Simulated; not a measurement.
# HRh (Fm-3m): Grüneisen parameters

Does HRh (Fm-3m) expand much on heating, by its phonons?

Method: DFT PBEsol, scalar-relativistic, plane waves, PAW; PAW set soft_1.

### Step 1. Starting point

It takes space group Fm-3m (No. 225, cubic). The conventional cell has a = 3.990 Å, b = 3.990 Å, c = 3.990 Å, α = 90.00°, β = 90.00°, γ = 90.00°. Nearest to H lie 6 Rh at 1.99 Å. Nearest to Rh lie 6 H at 1.99 Å. Farther neighbours are not listed.

As a file:

```cif
data_structure
_symmetry_space_group_name_H-M 'Fm-3m'
_symmetry_Int_Tables_number 225
_cell_length_a 3.9896
_cell_length_b 3.9896
_cell_length_c 3.9896
_cell_angle_alpha 90.000
_cell_angle_beta 90.000
_cell_angle_gamma 90.000
_cell_volume 63.50
loop_
_atom_site_label
_atom_site_type_symbol
_atom_site_symmetry_multiplicity
_atom_site_Wyckoff_symbol
_atom_site_fract_x
_atom_site_fract_y
_atom_site_fract_z
_atom_site_occupancy
H1 H 4 b 0.50000 0.00000 0.00000 1
Rh1 Rh 4 a 0.00000 0.00000 0.00000 1
```

### Step 2. Phonons on a q mesh

The cell comes from relaxations at this level that are not shown. Stability and thermal properties need the whole zone. Linear response on a 4×4×4 q mesh gives force constants as far as a supercell of that size would.

input.yaml reads:

```yaml
crystal:
  lattice:
    - [0.0, 1.9947952469, 1.9947952469]
    - [1.9947952469, 0.0, 1.9947952469]
    - [1.9947952469, 1.9947952469, 0.0]
  atoms:
    - { symbol: H, position: [0.5, 0.5, 0.5] }
    - { symbol: Rh, position: [0.0, 0.0, 0.0] }
kpoints:
  mp_grid: { grid: [20, 20, 20] }
hamiltonian:
  xc: pbesol
  pseudopotentials: { kind: paw, paw: { folder: soft_1 }, xc_functional: pbe }
scf:
  occupations: { method: methfessel_paxton, width: 0.2 }
output:
  eigenvalues: true
phonons:
  method: dfpt
  qmesh: [4, 4, 4]
  temperatures: { t_max: 1000, t_step: 50 }
  qpath:
    path:
      - [[0.0, 0.0, 0.0], [0.5, 0.0, 0.5], [0.625, 0.25, 0.625]]
      - [[0.375, 0.375, 0.75], [0.0, 0.0, 0.0], [0.5, 0.5, 0.5], [0.5, 0.25, 0.75], [0.5, 0.0, 0.5]]
    npoints: 10
```

Started as:

```sh
dft run input.yaml --threads 4 --pin off --max-ram 10240MiB --backend cpu --events-out ev --progress --plain --runs-dir out
```

Numbers of over 12 decimals in the logs are rounded to 6 here.

The log of the run:

```text
Engine: dft, x86_64-unknown-linux-gnu
Pseudopotentials: kind: paw
Pseudopotential: H, paw, valence charge 1, recommended cutoff 420 eV (normal), soft_1/H.paw
Pseudopotential: Rh, paw, valence charge 17, recommended cutoff 420 eV (normal), soft_1/Rh.paw
Functional definition: PBEsol
  exchange = pbesol_x
  correlation = pbesol_c
Crystal: 2 atoms, lattice volume = 15.875 Å³
Basis set: ecut = 420 eV, 331 PW (Γ), exchange–correlation on 40×40×40 points (8 copies of the dense FFT grid, shifted against one another)
Bands: 13, of which v1, the nominal top of the filled ones, is band 9 counted from 1 (8 counted from 0)
Symmetry: 48 space group operations
k-points: 256 of 8000
Non-local potential: H, projectors of the file, l = 0: 2, l = 1: 1
Non-local potential: Rh, projectors of the file, l = 0: 3, l = 1: 2, l = 2: 2, l = 3: 1
PAW form: soft (Blöchl's): semilocal exchange-correlation on the pseudo side does not see the compensation charge
PAW frozen core: Rh, regenerated for the run's functional, and the local potential with it (the file was generated under x = pbe(κ = 0.804, μ = 0.219515), c = pbe(β = 0.066725))
PAW one-centre angular grid: H, 110 points (default); XC on 64 Gauss nodes
PAW one-centre angular grid: Rh, 590 points (default); XC on 64 Gauss nodes
Initial density: superposition of atomic densities (chi_scale 0.1, normalization cell, long waves kept (reshape's long-wave potential 0.00 eV rms))
Initial wavefunctions: pseudopotential atomic-orbital guess
Functional: x = pbesol(κ = 0.804, μ = 0.123457), c = pbesol(β = 0.046)
SCF iter   1: F=—  HF=-6355.021185 eV  |F-HF|=—  |Δ(HF+E_count)|=         —  Δρ=1.02e-1  dr2=1.86e0  ethr=3.10e-3  ⟨swp⟩=4.9  Hψ=16070  notcnv=0
preconditioner: auto → none  [metal: Δε(μ)=0.009 eV  Ē_g=11.739 eV  σ=0.200 eV  W_gap=0.04  n_scr=8 (ndim 8)  ℏωp=29.5 eV  f_vac=0.000  D(μ)=2.30/eV (n_scr^D=26)  sad-step TF]
SCF iter   2: F=—  HF=-6354.516429 eV  |F-HF|=—  |Δ(HF+E_count)|=   5.05e-1  S|Δr|=    0.00e0  Δρ=3.49e-2  dr2=2.02e-1  ethr=3.10e-3  ⟨swp⟩=2.6  Hψ=7839  notcnv=0
SCF iter   3: F=—  HF=-6354.460344 eV  |F-HF|=—  |Δ(HF+E_count)|=   5.61e-2  S|Δr|=    0.00e0  Δρ=8.44e-3  dr2=3.91e-3  ethr=1.12e-3  ⟨swp⟩=2.0  Hψ=5361  notcnv=0
SCF iter   4: F=—  HF=-6354.462575 eV  |F-HF|=—  |Δ(HF+E_count)|=   2.23e-3  S|Δr|=    0.00e0  Δρ=1.36e-3  dr2=1.42e-4  ethr=2.17e-5  ⟨swp⟩=2.1  Hψ=5041  notcnv=0
SCF iter   5: F=—  HF=-6354.462624 eV  |F-HF|=—  |Δ(HF+E_count)|=   4.89e-5  S|Δr|=    0.00e0  Δρ=1.31e-4  dr2=1.95e-6  ethr=7.90e-7  ⟨swp⟩=2.5  Hψ=5247  notcnv=0
SCF iter   6: F=—  HF=-6354.462621 eV  |F-HF|=—  |Δ(HF+E_count)|=   2.70e-6  S|Δr|=    0.00e0  Δρ=6.65e-6  dr2=6.78e-9  ethr=1.08e-8  ⟨swp⟩=2.5  Hψ=4810  notcnv=0
SCF iter   7: F=—  HF=-6354.462621 eV  |F-HF|=—  |Δ(HF+E_count)|=  7.99e-10  S|Δr|=    0.00e0  Δρ=8.75e-7  dr2=5.82e-11  ethr=3.76e-11  ⟨swp⟩=2.5  Hψ=5701  notcnv=0
SCF iter   8: F=-6354.462621 eV  HF=-6354.462621 eV  |F-HF|=1.82e-12  |Δ(HF+E_count)|=  8.19e-12  S|Δr|=    0.00e0  Δρ=1.37e-7  dr2=1.44e-12  ethr=1.00e-12  ⟨swp⟩=5.0  Hψ=12582  notcnv=0
SCF 1 converged in 8 iterations: F = -6354.462621 eV  dr2 = 1.44e-12
  greatest PAW one-centre occupation: 0.999 electrons in one spin orbital (limit 2), on the Rh atom at site 1 (counted from 0), in its partial waves of l = 0
Initial density: read from a saved state, or passed on in memory by an earlier SCF of this step, an earlier step, the calling program or the single point that the run made first
iter 1 solved again at ethr=2.78e-9 eV; its pass at ethr=3.10e-3 eV (dr2=5.01e-7 eV) is discarded
SCF iter   1: F=—  HF=-6354.462621 eV  |F-HF|=—  |Δ(HF+E_count)|=         —  Δρ=2.85e-7  dr2=1.05e-11  ethr=2.78e-9  ⟨swp⟩=3.1  Hψ=26492  notcnv=0
preconditioner: auto → none  [metal: Δε(μ)=0.010 eV  Ē_g=12.004 eV  σ=0.200 eV  W_gap=0.04  n_scr=8 (ndim 8)  ℏωp=29.5 eV  f_vac=0.000  D(μ)=2.46/eV (n_scr^D=50)]
SCF iter   2: F=—  HF=-6354.462621 eV  |F-HF|=—  |Δ(HF+E_count)|=  4.55e-10  S|Δr|=    0.00e0  Δρ=2.61e-7  dr2=1.13e-11  ethr=1.00e-12  ⟨swp⟩=2.0  Hψ=5219  notcnv=0
SCF iter   3: F=-6354.462621 eV  HF=-6354.462621 eV  |F-HF|=0.00e0  |Δ(HF+E_count)|=  5.46e-12  S|Δr|=    0.00e0  Δρ=8.50e-8  dr2=1.01e-12  ethr=1.00e-12  ⟨swp⟩=1.0  Hψ=7720  notcnv=0
SCF 2 converged in 3 iterations: F = -6354.462621 eV  dr2 = 1.01e-12
phonons: the bands overlap, so this run is a metal and interpolates without the dipole-dipole term. If the crystal is really an insulator or semiconductor, its LO-TO splitting is missing
NSCF: frozen V_eff on 256 k-points
NSCF: frozen V_eff on 641 k-points
DFPT response loops at q = (0, 0, 0) (fractional): preconditioner auto → Kerker (q_TF=auto, 2.786 Å⁻¹) (partly filled bands, converged f_vac=0.000); β = 1.00, the filter's whole step (`scf.mixing.beta` (0.50) is not read by the response loops under this deck's `scf.mixing.preconditioner`; to damp them name `kerker` or `kerker_dos`, under which they read `scf.mixing.beta`, and type it under 1.00, their step now; both keys bind the ground state too); Broyden in place of MSR1
NSCF: frozen V_eff on 8400 k-points
DFPT response loops at q = (0, 0, 0.25) (fractional): mixed as the last ones told, above
NSCF: frozen V_eff on 4224 k-points
DFPT response loops at q = (0, 0, -0.5) (fractional): mixed as the last ones told, above
NSCF: frozen V_eff on 4420 k-points
DFPT response loops at q = (0, 0.25, 0.25) (fractional): mixed as the last ones told, above
NSCF: frozen V_eff on 16000 k-points
DFPT response loops at q = (0, 0.25, -0.5) (fractional): mixed as the last ones told, above
NSCF: frozen V_eff on 8400 k-points
DFPT response loops at q = (0, 0.25, -0.25) (fractional): mixed as the last ones told, above
NSCF: frozen V_eff on 2332 k-points
DFPT response loops at q = (0, -0.5, -0.5) (fractional): mixed as the last ones told, above
NSCF: frozen V_eff on 4420 k-points
DFPT response loops at q = (0.25, -0.5, -0.25) (fractional): mixed as the last ones told, above
SCF converged after 8 iterations
Stability not checked: this state was not tested for a lower state beside it, because cold or Methfessel-Paxton smearing, or corrected tetrahedra, fill the levels in a way that the test cannot read (fill_not_monotonic; see scf.lower_state_search)
Free energy (F): -6354.462621 eV
Harris-Foulkes:  -6354.462621 eV  (|F-HF|=1.82e-12)
Internal energy: -6354.457806 eV  (E = F + TS)
E sigma→0 (E₀):  -6354.461417 eV
Entropy (-TS):   -0.004815 eV (-2.407 meV/atom)
Fermi energy:    20.309182 eV
--- Per-component energies (eV) ---
  E_band       = -106.832611
  E_kinetic    = 551.242497
  E_local      = -1576.988996  (includes V_loc(G=0)·N_el)
  E_nonlocal   = 302.608324
  E_hartree    = 585.551082
  E_xc         = -209.656009
  E_vxc        = -264.469562  (∫ρ·V_xc dr)
  E_paw        = -3541.143735  (= ΣΔE_a)
  E_vpaw       = -290.327271  (= ΣTr[D̂ρ^β])
  E_aug_tail   = 0.000287  (compensation charges beyond the density's cutoff)
  E_ewald      = -2466.347456
  E_core_change = 0.276201  (= ΣΔE_core)
  E_smearing   = -0.004815  (= −TS)
  E_closure    = 0.000000  (closes the sum)
  Σ components = -6354.462621   (vs F -6354.462621, Δ=0.00e0)
--- Band table (eV; the first three rows and the last of 256) ---
  k-point 0: bands = [... 5 lower, 17.3243, 17.3243, 17.3243, 18.9275, 18.9275, 32.0140, 35.1236, 37.0523]
  k-point 1: bands = [... 5 lower, 17.2821, 17.3578, 17.3578, 18.9024, 18.9024, 31.5818, 35.2364, 37.1792]
  k-point 2: bands = [... 5 lower, 17.1607, 17.4454, 17.4454, 18.8437, 18.8437, 30.6281, 35.5298, 37.5472]
  k-point 255: bands = [... 5 lower, 16.5393, 16.5393, 18.5029, 20.7848, 25.3644, 27.3711, 27.3711, 28.6815]
--- Phonons (Γ-DFPT): 2 representative perturbations + reference (Σ response iterations 7) ---
  ASR residual: 7.637e-5 → 0.000e0 eV/Å²; symmetrization residual: 3.044e-7 eV/Å²
  ASR residual per site (eV/Å²): 7.41e-6 7.64e-5
  Γ frequencies (cm⁻¹): 0.00 0.00 0.00 344.07 344.07 344.07
--- Phonons (arbitrary-q DFPT): 8 irreducible q on the 4×4×4 mesh ---
  q = [0.0000, 0.0000, 0.0000] (star 1, of the zone-centre solve; hermiticity 1.40e-6, symmetrization 3.28e-11): -0.00 -0.00 0.00 344.07 344.07 344.07
  q = [0.0000, 0.0000, 0.2500] (star 8, 2 solved perturbations on 4200 of 8000 k-point pairs; hermiticity 8.40e-8, symmetrization 9.88e-13): 76.45 76.45 152.93 447.83 447.83 531.42
  q = [0.0000, 0.0000, -0.5000] (star 4, 2 solved perturbations on 2112 of 8000 k-point pairs; hermiticity 1.57e-8, symmetrization 7.66e-9): 122.54 122.54 241.63 553.98 553.98 695.51
  q = [0.0000, 0.2500, 0.2500] (star 6, 4 solved perturbations in 6840 linear systems a pass and spin channel, the states on 2210 of 8000 k-point pairs; hermiticity 3.01e-8, symmetrization 2.43e-13): 104.06 104.06 147.40 358.66 358.66 601.44
  q = [0.0000, 0.2500, -0.5000] (star 24, 4 solved perturbations in 24400 linear systems a pass and spin channel, the states on 8000 of 8000 k-point pairs; hermiticity 1.65e-8, symmetrization 2.24e-9): 137.12 145.90 203.55 452.03 498.02 562.35
  q = [0.0000, 0.2500, -0.2500] (star 12, 4 solved perturbations in 12820 linear systems a pass and spin channel, the states on 4200 of 8000 k-point pairs; hermiticity 5.78e-8, symmetrization 3.94e-13): 102.55 141.37 195.39 409.06 534.26 636.91
  q = [0.0000, -0.5000, -0.5000] (star 3, 4 solved perturbations in 3614 linear systems a pass and spin channel, the states on 1166 of 8000 k-point pairs; hermiticity 4.49e-8, symmetrization 2.63e-9): 159.50 159.50 174.13 373.18 373.18 492.72
  q = [0.2500, -0.5000, -0.2500] (star 6, 4 solved perturbations in 6652 linear systems a pass and spin channel, the states on 2210 of 8000 k-point pairs; hermiticity 3.92e-8, symmetrization 2.65e-9): 142.29 176.24 176.24 424.43 424.43 571.24
  sum rule: each row above includes the acoustic sum rule's correction from the zone centre's row sums; it moved no ω² by more than (1.41 cm⁻¹)²
  mesh force constants: q→R imaginary residual 1.15e-18; ASR residual 7.637e-5 → 0.000e0 eV/Å²; symmetrization residual 3.553e-15 eV/Å²
  interpolated dispersion: 62 rows × 6 modes
  density of states and harmonic sums: on the 28×28×28 q-mesh, interpolated from the force constants of a 4×4×4 supercell (no non-analytic term)
  largest difference from the sums on the solved wave vectors: F 1.28e-2 eV, S 1.69e-5 and C_V 4.13e-6 eV/K
  zero-point energy: 0.119212 eV/cell   skipped modes (ω ≤ 0): 3   left out of the sums: 2.28e-5 of the cell's modes: C_V's classical limit lies that fraction below 3 k_B per atom; for a crystal, a wire or a layer, F and S can be off by more, and a phonons.interpolated_qmesh denser along its periods is the remedy for the sampling
```

It took 5.1 min on 4 threads of Intel Xeon Platinum 8375C at 2.90GHz (Ice Lake), shared host; peak memory 4.1 GiB; 19 min of CPU time.

Numbers from this step:

```
volume per atom                                            : 7.938 Å³
gap on the k-mesh                                          : 0 eV
sum-rule residual before enforcement                       : 7.64e-5 eV/Å²
lowest frequency on the path                               : 0 cm⁻¹
point group                                                : m-3m
highest frequency on the path or at a solved wavevector    : 695.5 cm⁻¹
mean frequency                                             : 320.5 cm⁻¹
Debye temperature (second moment)                          : 689 K
logarithmic mean frequency                                 : 260.4 cm⁻¹
highest optical mode at the zone centre (no LO-TO term)    : 344.1 cm⁻¹
lowest optical zone-centre mode                            : 344.1 cm⁻¹
lowest mode on the q mesh (acoustic modes at Γ apart)      : 76.45 cm⁻¹
zero-point energy per atom                                 : 59.61 meV
heat capacity at 300 K                                     : 19.90 J/(mol atoms K)
vibrational entropy at 300 K                               : 22.28 J/(mol atoms K)
edges of the widest gap between branches, on path and mesh : 241.6, 343.4 cm⁻¹
```

Frequencies (cm⁻¹) solved at each irreducible wavevector; negative means imaginary. Frequencies by wavevector, by row:

```
q in reciprocal lattice units  star  mode 1  mode 2  mode 3  mode 4  mode 5  mode 6
                        0 0 0     1       0       0       0   344.1   344.1   344.1
                     0 0 0.25     8    76.5    76.5   152.9   447.8   447.8   531.4
                     0 0 -0.5     4   122.5   122.5   241.6     554     554   695.5
                  0 0.25 0.25     6   104.1   104.1   147.4   358.7   358.7   601.4
                  0 0.25 -0.5    24   137.1   145.9   203.6     452     498   562.4
                 0 0.25 -0.25    12   102.5   141.4   195.4   409.1   534.3   636.9
                  0 -0.5 -0.5     3   159.5   159.5   174.1   373.2   373.2   492.7
              0.25 -0.5 -0.25     6   142.3   176.2   176.2   424.4   424.4   571.2
```

Symmetry leaves 8 wavevectors to solve. The lowest mode among them, the acoustic zeros apart, lies at q = (0, 0, 0.25) and is real, 76.5 cm⁻¹.

### Step 3. Relaxing at another volume, volume ratio 0.97

The volume is scaled by 0.97 and held; symmetry leaves nothing to relax, so this is a single point. The modes can then be followed against volume.

input.yaml, the sections that differ from step 2:

```yaml
crystal:
  lattice:
    - [0.0, 1.9746444223, 1.9746444223]
    - [1.9746444223, 0.0, 1.9746444223]
    - [1.9746444223, 1.9746444223, 0.0]
  atoms:
    - { symbol: H, position: [0.5, 0.5, 0.5] }
    - { symbol: Rh, position: [0.0, 0.0, 0.0] }
output:
  forces: true
  stress: true
  eigenvalues: true
# kpoints, hamiltonian, scf: as in step 2
# phonons: removed
```

The log of the run:

```text
[...]
Crystal: 2 atoms, lattice volume = 15.399 Å³
Basis set: ecut = 420 eV, 307 PW (Γ), exchange–correlation on 40×40×40 points (8 copies of the dense FFT grid, shifted against one another)
Bands: 13, of which v1, the nominal top of the filled ones, is band 9 counted from 1 (8 counted from 0)
Symmetry: 48 space group operations
[...]
k-points: 256 of 8000
[...]
--- Band table (eV; the first three rows and the last of 256) ---
  k-point 0: bands = [... 5 lower, 17.9954, 17.9954, 17.9954, 19.6820, 19.6820, 33.0441, 35.9158, 37.9788]
  k-point 1: bands = [... 5 lower, 17.9508, 18.0304, 18.0304, 19.6553, 19.6553, 32.5846, 36.0367, 38.1118]
  k-point 2: bands = [... 5 lower, 17.8230, 18.1220, 18.1220, 19.5927, 19.5927, 31.5892, 36.3570, 38.5005]
  k-point 255: bands = [... 5 lower, 17.1790, 17.1790, 19.2286, 21.6322, 26.3570, 28.3464, 28.3464, 29.7236]
[key lines of the parts left out:]
SCF converged after 7 iterations
Free energy (F): -6354.450343 eV
Fermi energy:    21.129871 eV
P = ⅓ Tr σ = 8.4993 GPa (84.993 kbar)
```

It took 1.2 s on 4 threads; peak memory 0.37 GiB; 3.6 s of CPU time.

This step gave:

- pressure: 8.499 GPa
- volume per atom: 7.700 Å³

The run ends at a pressure of 8.50 GPa.

### Step 4. Phonons at the other volume, volume ratio 0.97

The phonons are repeated at this volume on the same k and q meshes.

input.yaml: that of step 3 with these lines changed.

```diff
@@ -16,4 +16,11 @@
 output:
-  forces: true
-  stress: true
   eigenvalues: true
+phonons:
+  method: dfpt
+  qmesh: [4, 4, 4]
+  temperatures: { t_max: 1000, t_step: 50 }
+  qpath:
+    path:
+      - [[0.0, 0.0, 0.0], [0.5, 0.0, 0.5], [0.625, 0.25, 0.625]]
+      - [[0.375, 0.375, 0.75], [0.0, 0.0, 0.0], [0.5, 0.5, 0.5], [0.5, 0.25, 0.75], [0.5, 0.0, 0.5]]
+    npoints: 10
```

The log of the run:

```text
[...]
Crystal: 2 atoms, lattice volume = 15.399 Å³
Basis set: ecut = 420 eV, 307 PW (Γ), exchange–correlation on 40×40×40 points (8 copies of the dense FFT grid, shifted against one another)
Bands: 13, of which v1, the nominal top of the filled ones, is band 9 counted from 1 (8 counted from 0)
Symmetry: 48 space group operations
k-points: 256 of 8000
[...]
SCF iter   1: F=—  HF=-6355.007316 eV  |F-HF|=—  |Δ(HF+E_count)|=         —  Δρ=1.04e-1  dr2=1.82e0  ethr=3.10e-3  ⟨swp⟩=4.9  Hψ=16082  notcnv=0
[...]
SCF iter   8: F=-6354.450343 eV  HF=-6354.450343 eV  |F-HF|=9.09e-13  |Δ(HF+E_count)|=  4.55e-12  S|Δr|=    0.00e0  Δρ=1.21e-7  dr2=8.27e-13  ethr=1.00e-12  ⟨swp⟩=5.0  Hψ=12559  notcnv=0
SCF 1 converged in 8 iterations: F = -6354.450343 eV  dr2 = 8.27e-13
[...]
SCF iter   2: F=-6354.450343 eV  HF=-6354.450343 eV  |F-HF|=7.28e-12  |Δ(HF+E_count)|=  1.17e-10  S|Δr|=    0.00e0  Δρ=2.27e-7  dr2=8.03e-12  ethr=1.00e-12  ⟨swp⟩=4.7  Hψ=12476  notcnv=0
SCF 2 converged in 2 iterations: F = -6354.450343 eV  dr2 = 8.03e-12
[...]
NSCF: frozen V_eff on 256 k-points
[...]
SCF converged after 8 iterations
[...]
Free energy (F): -6354.450343 eV
[...]
Internal energy: -6354.445945 eV  (E = F + TS)
E sigma→0 (E₀):  -6354.449244 eV
Entropy (-TS):   -0.004398 eV (-2.199 meV/atom)
Fermi energy:    21.129864 eV
[...]
--- Band table (eV; the first three rows and the last of 256) ---
  k-point 0: bands = [... 5 lower, 17.9954, 17.9954, 17.9954, 19.6820, 19.6820, 33.0441, 35.9158, 37.9788]
  k-point 1: bands = [... 5 lower, 17.9508, 18.0304, 18.0304, 19.6553, 19.6553, 32.5846, 36.0367, 38.1118]
  k-point 2: bands = [... 5 lower, 17.8230, 18.1220, 18.1220, 19.5927, 19.5927, 31.5893, 36.3570, 38.5005]
  k-point 255: bands = [... 5 lower, 17.1790, 17.1790, 19.2285, 21.6322, 26.3570, 28.3464, 28.3464, 29.7236]
[...]
ASR residual: 5.127e-5 → 0.000e0 eV/Å²; symmetrization residual: 2.124e-7 eV/Å²
  ASR residual per site (eV/Å²): 3.00e-6 5.13e-5
  Γ frequencies (cm⁻¹): 0.00 0.00 0.00 433.81 433.81 433.81
--- Phonons (arbitrary-q DFPT): 8 irreducible q on the 4×4×4 mesh ---
[...]
interpolated dispersion: 62 rows × 6 modes
[...]
```

The job ended after 5 min (4 threads; peak memory 4.1 GiB).

Numbers from this step:

- sum-rule residual before enforcement: 5.13e-5 eV/Å²
- highest frequency on the path or at a solved wavevector: 758.0 cm⁻¹
- mean frequency: 361.8 cm⁻¹
- Debye temperature (second moment): 781 K
- logarithmic mean frequency: 289.4 cm⁻¹
- highest optical mode at the zone centre (no LO-TO term): 433.8 cm⁻¹
- lowest optical zone-centre mode: 433.8 cm⁻¹
- lowest mode on the q mesh (acoustic modes at Γ apart): 83.12 cm⁻¹
- zero-point energy per atom: 67.29 meV
- heat capacity at 300 K: 18.85 J/(mol atoms K)
- vibrational entropy at 300 K: 20.35 J/(mol atoms K)
- edges of the widest gap between branches, on path and mesh: 259, 433.2 cm⁻¹

Frequencies (cm⁻¹) solved at each irreducible wavevector; negative means imaginary. Frequencies by wavevector, by row:

```
q in reciprocal lattice units  star  mode 1  mode 2  mode 3  mode 4  mode 5  mode 6
                        0 0 0     1       0       0       0   433.8   433.8   433.8
                     0 0 0.25     8    83.1    83.1   168.8   522.6   522.6   599.6
                     0 0 -0.5     4   131.4   131.4     259     620     620     758
                  0 0.25 0.25     6     110     110   160.1   446.1   446.1     665
                  0 0.25 -0.5    24   146.2   156.4   217.9     526   568.3   629.2
                 0 0.25 -0.25    12   111.3   150.2   210.8   489.3   600.5   699.6
                  0 -0.5 -0.5     3   167.3   167.3   187.7   458.1   458.1   563.7
              0.25 -0.5 -0.25     6   154.8   186.8   186.8   502.7   502.7   636.5
```

The highest optical mode at the zone centre (no LO-TO term) is 433.8 cm⁻¹, +89.7 cm⁻¹ against the base run.

[end of part 1 of 2]

[Logs are printed without paths, hosts, clocks, repeated set-up lines and the standing remarks that a program may print on its own settings, such as how far it seeks lower states.]

[Hosts, paths, dates, database ids (printed as entryN), source tags and the programs' standing remarks are cut or masked in the printed files.]
